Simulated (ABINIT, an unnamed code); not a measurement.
## LiH2N (P-42_1m): one start, several treatments of the self-energy

Wanted: the gap of LiH2N (P-42_1m) under several approximations, with cost.

Calculated with ABINIT 10.8.3; LDA and many-body steps on it, plane waves.

**1. The structure**

It takes space group P-42_1m (No. 113, tetragonal). The conventional cell has a = 3.550 Å, b = 3.550 Å, c = 4.748 Å, α = 90.00°, β = 90.00°, γ = 90.00°. Nearest to Li lie 4 N at 2.06 Å. Nearest to H lie 1 N at 1.02 Å. Nearest to N lie 2 H at 1.02 Å and 4 Li at 2.06 Å. Farther neighbours and most contacts between anions are not listed.

The cell and positions are those that the Materials Project relaxed with its own functionals (PBE, PBE+U or r2SCAN), kept fixed.

**2. Empty states on the mesh, 4×4×2 mesh, 115 bands**

This step: ABINIT 10.8.3; DFT, LDA, plane waves, norm-conserving pseudopotentials.

The sums over transitions need many empty states on a uniform mesh; this step solves for them.

Contents of run.abi:

```
acell 3*1.0 Angstrom
rprim 
  3.549629640000 0.000000000000 0.000000000000
  0.000000000000 3.549629640000 0.000000000000
  0.000000000000 0.000000000000 4.747717750000
ntypat 3
znucl 3 1 7
natom 8
typat 1 1 2 2 2 2 3 3
xred 
  0.500000000000 0.500000000000 0.000000000000
  0.000000000000 0.000000000000 0.000000000000
  0.155680380000 0.655680380000 0.640877360000
  0.344319620000 0.155680380000 0.359122640000
  0.844319620000 0.344319620000 0.640877360000
  0.655680380000 0.844319620000 0.359122640000
  0.000000000000 0.500000000000 0.780522380000
  0.500000000000 0.000000000000 0.219477620000
pp_dirpath "pseudos"
pseudos "Li.upf, H.upf, N.upf"
ecut 36
ngkpt 4 4 2
nshiftk 1
shiftk 0 0 0
kptopt 1
chksymbreak 0
irdden 1
istwfk *1
nband 115
prtvol 0
optdriver 6
gwr_task "HDIAGO"
paral_kgb 0
occopt 1
indata_prefix "in"
outdata_prefix "out"
tmpdata_prefix "tmp"
```

Run with:

```sh
$ OMP_NUM_THREADS=1 mpirun -n 4 abinit run.abi > log
```

The log of the run:

```text
.Version 10.8.3 of ABINIT. v10.8.2 released Aug 2026.

 Symmetries : space group P-4 2_1 m (#113); Bravais tP (primitive tetrag.)
[... echo of the input left out ...]
== DATASET  1 ==================================================================
-   mpi_nproc: 4, omp_nthreads: 1 (-1 if OMP is not activated)

--- !DatasetInfo
iteration_state: {dtset: 1, }
dimensions: {natom: 8, nkpt: 12, mband: 115, nsppol: 1, nspinor: 1, nspden: 1, mpw: 4184, }
cutoff_energies: {ecut:  36.0, pawecutdg:  -1.0, }
[...]
Direct band gap semiconductor
 Fundamental gap:     3.308 (eV)
   VBM:    -0.200 (eV) at k: [ 0.0000E+00,  0.0000E+00,  0.0000E+00]
   CBM:     3.108 (eV) at k: [ 0.0000E+00,  0.0000E+00,  0.0000E+00]
 Direct gap:         3.308 (eV) at k: [ 0.0000E+00,  0.0000E+00,  0.0000E+00]

== END DATASET(S) ==============================================================
================================================================================

 -outvars: echo values of variables after computation  --------
           etotal      0.0000000000E+00
            nband         115
             nkpt          12
          spgroup         113
 [... the other variables as echoed above ...]

 Calculation completed.
```

Run time: 2.8 min. Hardware: 4 MPI ranks of Intel Xeon Platinum 8259CL at 2.50GHz (Skylake/Cascade Lake), shared host; peak memory 4 GiB; 11 min of CPU time.

This step gave:

* gap: 3.308 eV
* k of the valence top: 0, 0, 0
* k of the conduction bottom: 0, 0, 0
* least direct gap: 3.308 eV
* k points computed: 12
* lowest point of the top converged band, above the valence top: 72.5605 eV

On this mesh the gap is 3.308 eV.

The density comes from a self-consistent run that is not shown.

**3. Screening, 4×4×2 mesh, 49 bands, screening to 114.3 eV**

The RPA dielectric matrix is built and inverted for each q.

This step: RPA screening on LDA, plane waves, norm-conserving pseudopotentials.

Changes to run.abi since step 2:

```diff
@@ -26,10 +26,11 @@
 chksymbreak 0
-irdden 1
 istwfk *1
-nband 115
-prtvol 0
-optdriver 6
-gwr_task "HDIAGO"
-paral_kgb 0
 occopt 1
+irdwfk 1
+optdriver 3
+nband 49
+ecuteps 4.2
+inclvkb 2
+awtr 1
+symchi 1
 indata_prefix "in"
```

The log of the run:

```text
.Version 10.8.3 of ABINIT. v10.8.2 released Aug 2026.

 Symmetries : space group P-4 2_1 m (#113); Bravais tP (primitive tetrag.)
[... echo of the input left out ...]
== DATASET  1 ==================================================================
-   mpi_nproc: 4, omp_nthreads: 1 (-1 if OMP is not activated)

--- !DatasetInfo
iteration_state: {dtset: 1, }
dimensions: {natom: 8, nkpt: 12, mband: 49, nsppol: 1, nspinor: 1, nspden: 1, mpw: 4184, }
cutoff_energies: {ecut:  36.0, pawecutdg:  -1.0, }
electrons: {nelect:   2.00000000E+01, charge:   0.00000000E+00, occopt:   1.00000000E+00, tsmear:   1.00000000E-02, }

 SCREENING: Calculation of the susceptibility and dielectric matrices

 Based on a program developped by R.W. Godby, V. Olevano, G. Onida, and L. Reining.
 Incorporated in ABINIT by V. Olevano, G.-M. Rignanese, and M. Torrent.
.Using double precision arithmetic ; gwpc =  8

[... cell and pseudopotentials left out ...]
--------------------------------------------------------------------------------

 ==== K-mesh for the wavefunctions ====
 Number of points in the irreducible wedge :    12
[... list of points left out ...]
 Together with  8 symmetry operations and time-reversal symmetry
 yields    32 points in the full Brillouin Zone.

 ==== Q-mesh for the screening function ====
 Number of points in the irreducible wedge :    12
[... list of points left out ...]
 Together with  8 symmetry operations and time-reversal symmetry
 yields    32 points in the full Brillouin Zone.

 setmesh: FFT mesh size selected  =    30x   30x   36
          total number of points  =        32400

 vcoul_init : cutoff-mode = AUXILIARY_FUNCTION
 q-points for optical limit:   1
     1)      0.000010    0.000020    0.000030

- screening: taking advantage of time-reversal symmetry
- Maximum band index for partially occupied states nbvw = 10
- Remaining bands to be divided among processors   nbcw = 39
- Number of bands treated by each node ~9

 Number of electrons calculated from density =   20.0000; Expected =   20.0000
 average of density, n =  0.049543
 r_s =    1.6891
 omega_plasma =   21.4707 [eV]

 calculating chi0 at frequencies [eV] :
  1    0.000000E+00    0.000000E+00
  2    0.000000E+00    2.147073E+01

--------------------------------------------------------------------------------
  q-point number  1        q = ( 0.000000, 0.000000, 0.000000) [r.l.u.]
--------------------------------------------------------------------------------
[... chi0 elements left out ...]
 For q-point:  0.000010 0.000020 0.000030
  dielectric constant =   2.7924
  dielectric constant without local fields =   3.1065

  Average fulfillment of the sum rule on Im[epsilon] for q-point    1 :     49.34  [%]
[... wings left out ...]
  q-point number  2        q = ( 0.250000, 0.000000, 0.000000) [r.l.u.]
--------------------------------------------------------------------------------
[... chi0 elements left out ...]
  Average fulfillment of the sum rule on Im[epsilon] for q-point    2 :     64.72  [%]

 [... 10 further q-points ...]
```

Elapsed: 25 s, on 4 MPI ranks; peak memory 0.89 GiB.

This step gave:

```yaml
eps_infinity_with_local_fields_on_this_mesh_along_the_program_s_q_direction: 2.792
the_same_without_local_fields: 3.107
plasma_frequency: 21.47 eV
plane_waves_in_the_screening_matrix: 157
```

Local fields lower ε∞ by 10 %. On a Γ-centred mesh this coarse the value itself is usually too large, while a short band sum pulls it down.

**4. G0W0, Godby-Needs plasmon pole**

The self-energy is evaluated for the states that the input lists, and the levels follow from it, in one-shot runs by the linearised quasiparticle equation.

This step: G0W0 on LDA, plane waves, norm-conserving pseudopotentials.

Changes to run.abi since step 3:

```diff
@@ -29,8 +29,15 @@
 irdwfk 1
-optdriver 3
+optdriver 4
 nband 49
+gwcalctyp 0
+ecutsigx 36
+symsigma 1
+nkptgw 1
+kptgw 
+  0.0000000000 0.0000000000 0.0000000000
+bdgw 
+  9 12
 ecuteps 4.2
-inclvkb 2
-awtr 1
-symchi 1
+irdscr 1
+ppmodel 1
 indata_prefix "in"
```

The log of the run:

```text
.Version 10.8.3 of ABINIT. v10.8.2 released Aug 2026.

 Symmetries : space group P-4 2_1 m (#113); Bravais tP (primitive tetrag.)
[... echo of the input left out ...]
== DATASET  1 ==================================================================
-   mpi_nproc: 4, omp_nthreads: 1 (-1 if OMP is not activated)

--- !DatasetInfo
iteration_state: {dtset: 1, }
dimensions: {natom: 8, nkpt: 12, mband: 49, nsppol: 1, nspinor: 1, nspden: 1, mpw: 4184, }
cutoff_energies: {ecut:  36.0, pawecutdg:  -1.0, }
electrons: {nelect:   2.00000000E+01, charge:   0.00000000E+00, occopt:   1.00000000E+00, tsmear:   1.00000000E-02, }

 SIGMA: Calculation of the GW corrections

 Based on a program developped by R.W. Godby, V. Olevano, G. Onida, and L. Reining.
 Incorporated in ABINIT by V. Olevano, G.-M. Rignanese, and M. Torrent.
.Using double precision arithmetic ; gwpc =  8

[... cell and pseudopotentials left out ...]
--------------------------------------------------------------------------------

 ==== K-mesh for the wavefunctions ====
 Number of points in the irreducible wedge :    12
[... list of points left out ...]
 Together with  8 symmetry operations and time-reversal symmetry
 yields    32 points in the full Brillouin Zone.

 ==== Q-mesh for screening function ====
 Number of points in the irreducible wedge :    12
[... list of points left out ...]
 Together with  8 symmetry operations and time-reversal symmetry
 yields    32 points in the full Brillouin Zone.

 vcoul_init : cutoff-mode = AUXILIARY_FUNCTION
 q-points for optical limit:   1
     1)      0.000010    0.000020    0.000030
 setmesh: FFT mesh size selected  =    40x   40x   50
          total number of points  =        80000

 Number of electrons calculated from density =   20.0000; Expected =   20.0000
 average of density, n =  0.049543
 r_s =    1.6891
 omega_plasma =   21.4707 [eV]

 === KS Band Gaps ===
  >>>> For spin  1
   Minimum direct gap =   3.3082 [eV], located at k-point      :   0.0000  0.0000  0.0000
   Fundamental gap    =   3.3082 [eV], Top of valence bands at :   0.0000  0.0000  0.0000
                                       Bottom of conduction at :   0.0000  0.0000  0.0000
 SIGMA fundamental parameters:
 PLASMON POLE MODEL  1
 number of plane-waves for SigmaX                 4173
 number of plane-waves for SigmaC and W            157
 number of plane-waves for wavefunctions          4173
 number of bands                                    49
 number of independent spin polarizations            1
 number of spinorial components                      1
 number of k-points in IBZ                          12
 number of q-points in IBZ                          12
 number of symmetry operations                       8
 number of k-points in BZ                           32
 number of q-points in BZ                           32
 number of frequencies for dSigma/dE                 9
 frequency step for dSigma/dE [eV]                0.25
 number of omega for Sigma on real axis              0
 max omega for Sigma on real axis  [eV]           0.00
 zcut for avoiding poles [eV]                     0.10

 EPSILON^-1 parameters (SCR file):
 dimension of the eps^-1 matrix on file            157
 dimension of the eps^-1 matrix used               157
 number of plane-waves for wavefunctions          4173
 number of bands                                    49
 number of q-points in IBZ                          12
 number of frequencies                               2
 number of real frequencies                          1
 number of imag frequencies                          1

 matrix elements of self-energy operator (all in [eV])

 Perturbative Calculation

--- !SelfEnergy_ee
iteration_state: {dtset: 1, }
kpoint     : [   0.000,    0.000,    0.000, ]
spin       : 1
KS_gap     :    3.308
QP_gap     :    5.564
Delta_QP_KS:    2.256
data: !SigmaeeData |
     Band     E0 <VxcDFT>   SigX SigC(E0)      Z dSigC/dE  Sig(E)    E-E0       E
        9  -0.200 -15.852 -20.254   3.422   0.795  -0.258 -16.630  -0.778  -0.978
       10  -0.200 -15.852 -20.254   3.422   0.795  -0.258 -16.630  -0.778  -0.978
       11   3.108 -10.318  -5.653  -2.914   0.844  -0.185  -8.840   1.478   4.586
       12   4.922  -7.800  -3.051  -3.117   0.858  -0.166  -6.400   1.400   6.322

== END DATASET(S) ==============================================================
================================================================================

 -outvars: echo values of variables after computation  --------
           etotal      0.0000000000E+00
            nband          49
             nkpt          12
          spgroup         113
 [... the other variables as echoed above ...]

 Calculation completed.
```

The job ended after 5 s (4 MPI ranks; peak memory 0.64 GiB).

Numbers from this step:

```yaml
g0w0_gap_on_the_points_computed: 5.564 eV
starting_gap_on_the_mesh: 3.308 eV
k_of_the_valence_top: 0, 0, 0
k_of_the_conduction_bottom: 0, 0, 0
z_at_the_valence_top: 0.795
z_at_the_conduction_bottom: 0.844
least_direct_g0w0_gap_on_the_computed_points: 5.564 eV
```

The gap on the mesh goes from 3.31 eV to 5.56 eV, a correction of +2.26 eV.

**5. G0W0, von der Linden-Horsch plasmon pole**

Changes to run.abi since step 4:

```diff
@@ -41,3 +41,3 @@
 irdscr 1
-ppmodel 1
+ppmodel 3
 indata_prefix "in"
```

The log of the run:

```text
.Version 10.8.3 of ABINIT. v10.8.2 released Aug 2026.

 Symmetries : space group P-4 2_1 m (#113); Bravais tP (primitive tetrag.)
[... echo of the input left out ...]
== DATASET  1 ==================================================================
-   mpi_nproc: 4, omp_nthreads: 1 (-1 if OMP is not activated)

--- !DatasetInfo
iteration_state: {dtset: 1, }
dimensions: {natom: 8, nkpt: 12, mband: 49, nsppol: 1, nspinor: 1, nspden: 1, mpw: 4184, }
cutoff_energies: {ecut:  36.0, pawecutdg:  -1.0, }
electrons: {nelect:   2.00000000E+01, charge:   0.00000000E+00, occopt:   1.00000000E+00, tsmear:   1.00000000E-02, }

 SIGMA: Calculation of the GW corrections

 Based on a program developped by R.W. Godby, V. Olevano, G. Onida, and L. Reining.
 Incorporated in ABINIT by V. Olevano, G.-M. Rignanese, and M. Torrent.
.Using double precision arithmetic ; gwpc =  8

[... cell and pseudopotentials left out ...]
--------------------------------------------------------------------------------

 ==== K-mesh for the wavefunctions ====
 Number of points in the irreducible wedge :    12
[... list of points left out ...]
 Together with  8 symmetry operations and time-reversal symmetry
 yields    32 points in the full Brillouin Zone.

 ==== Q-mesh for screening function ====
 Number of points in the irreducible wedge :    12
[... list of points left out ...]
 Together with  8 symmetry operations and time-reversal symmetry
 yields    32 points in the full Brillouin Zone.

 vcoul_init : cutoff-mode = AUXILIARY_FUNCTION
 q-points for optical limit:   1
     1)      0.000010    0.000020    0.000030
 setmesh: FFT mesh size selected  =    40x   40x   50
          total number of points  =        80000

 Number of electrons calculated from density =   20.0000; Expected =   20.0000
[...]
number of k-points in IBZ                          12
 number of q-points in IBZ                          12
 number of symmetry operations                       8
 number of k-points in BZ                           32
 number of q-points in BZ                           32
 number of frequencies for dSigma/dE                 9
 frequency step for dSigma/dE [eV]                0.25
 number of omega for Sigma on real axis              0
 max omega for Sigma on real axis  [eV]           0.00
 zcut for avoiding poles [eV]                     0.10

 EPSILON^-1 parameters (SCR file):
 dimension of the eps^-1 matrix on file            157
 dimension of the eps^-1 matrix used               157
 number of plane-waves for wavefunctions          4173
 number of bands                                    49
 number of q-points in IBZ                          12
 number of frequencies                               2
 number of real frequencies                          1
 number of imag frequencies                          1

 matrix elements of self-energy operator (all in [eV])

 Perturbative Calculation

--- !SelfEnergy_ee
iteration_state: {dtset: 1, }
kpoint     : [   0.000,    0.000,    0.000, ]
spin       : 1
KS_gap     :    3.308
QP_gap     :    5.702
Delta_QP_KS:    2.394
data: !SigmaeeData |
     Band     E0 <VxcDFT>   SigX SigC(E0)      Z dSigC/dE  Sig(E)    E-E0       E
        9  -0.200 -15.852 -20.254   3.253   0.870  -0.149 -16.851  -0.999  -1.199
       10  -0.200 -15.852 -20.254   3.253   0.870  -0.149 -16.851  -0.999  -1.199
       11   3.108 -10.318  -5.653  -3.116   0.901  -0.110  -8.924   1.395   4.503
       12   4.922  -7.800  -3.051  -3.380   0.913  -0.096  -6.551   1.250   6.171

== END DATASET(S) ==============================================================
================================================================================

 -outvars: echo values of variables after computation  --------
           etotal      0.0000000000E+00
            nband          49
             nkpt          12
          spgroup         113
 [... the other variables as echoed above ...]

 Calculation completed.
```

Elapsed: 4.7 s, on 4 MPI ranks; peak memory 0.53 GiB.

Numbers from this step:

```
G0W0 gap on the points computed              : 5.702 eV
starting gap on the mesh                     : 3.308 eV
k of the valence top                         : 0, 0, 0
k of the conduction bottom                   : 0, 0, 0
Z at the valence top                         : 0.87
Z at the conduction bottom                   : 0.901
least direct G0W0 gap on the computed points : 5.702 eV
```

Against G0W0 in ABINIT (4×4×2 mesh, 49 bands, screening to 114.3 eV, Godby-Needs plasmon pole), the gap moves by +0.138 eV.

**6. G0W0, Engel-Farid plasmon pole**

Changes to run.abi since step 5:

```diff
@@ -41,3 +41,3 @@
 irdscr 1
-ppmodel 3
+ppmodel 4
 indata_prefix "in"
```

The log of the run:

```text
.Version 10.8.3 of ABINIT. v10.8.2 released Aug 2026.

 Symmetries : space group P-4 2_1 m (#113); Bravais tP (primitive tetrag.)
[... echo of the input left out ...]
== DATASET  1 ==================================================================
-   mpi_nproc: 4, omp_nthreads: 1 (-1 if OMP is not activated)

--- !DatasetInfo
iteration_state: {dtset: 1, }
dimensions: {natom: 8, nkpt: 12, mband: 49, nsppol: 1, nspinor: 1, nspden: 1, mpw: 4184, }
cutoff_energies: {ecut:  36.0, pawecutdg:  -1.0, }
[...]
10  -0.200 -15.852 -20.254   3.347   0.815  -0.226 -16.712  -0.860  -1.060
       11   3.108 -10.318  -5.653  -2.992   0.859  -0.164  -8.881   1.437   4.546
       12   4.922  -7.800  -3.051  -3.215   0.871  -0.148  -6.463   1.337   6.258

== END DATASET(S) ==============================================================
================================================================================

 -outvars: echo values of variables after computation  --------
           etotal      0.0000000000E+00
            nband          49
             nkpt          12
          spgroup         113
 [... the other variables as echoed above ...]

 Calculation completed.
```

Elapsed: 4.8 s, on 4 MPI ranks; peak memory 0.51 GiB; 18 s of CPU time.

This step gave:

```yaml
g0w0_gap_on_the_points_computed: 5.606 eV
starting_gap_on_the_mesh: 3.308 eV
k_of_the_valence_top: 0, 0, 0
k_of_the_conduction_bottom: 0, 0, 0
least_direct_g0w0_gap_on_the_computed_points: 5.606 eV
```

Against G0W0 in ABINIT (4×4×2 mesh, 49 bands, screening to 114.3 eV, Godby-Needs plasmon pole), the gap moves by +0.042 eV.

(Continued in part 2 of 2.)

[Paths, hosts, dates, memory and timing lines, banners, echoed tables and standing remarks are left out of the program output.]

[Logs are printed without paths, hosts, clocks, repeated set-up lines and the standing remarks that a program may print on its own settings, such as how far it seeks lower states.]

[Runs of the session that timed out or met a known fault of the program may be left out.]

[Hosts, paths, dates, database ids (printed as entryN), source tags and the programs' standing remarks are cut or masked in the printed files.]

[G0W0 gaps are taken among the corrected bands and points alone; a level outside them can change the order at an edge.]

[Where the unnamed code stands beside ABINIT at settings called matched, ABINIT's density can come from a denser mesh and the files from another edition; pairs whose starting gaps differed by over 0.03 eV were left out, so agreement reads better than it is.]
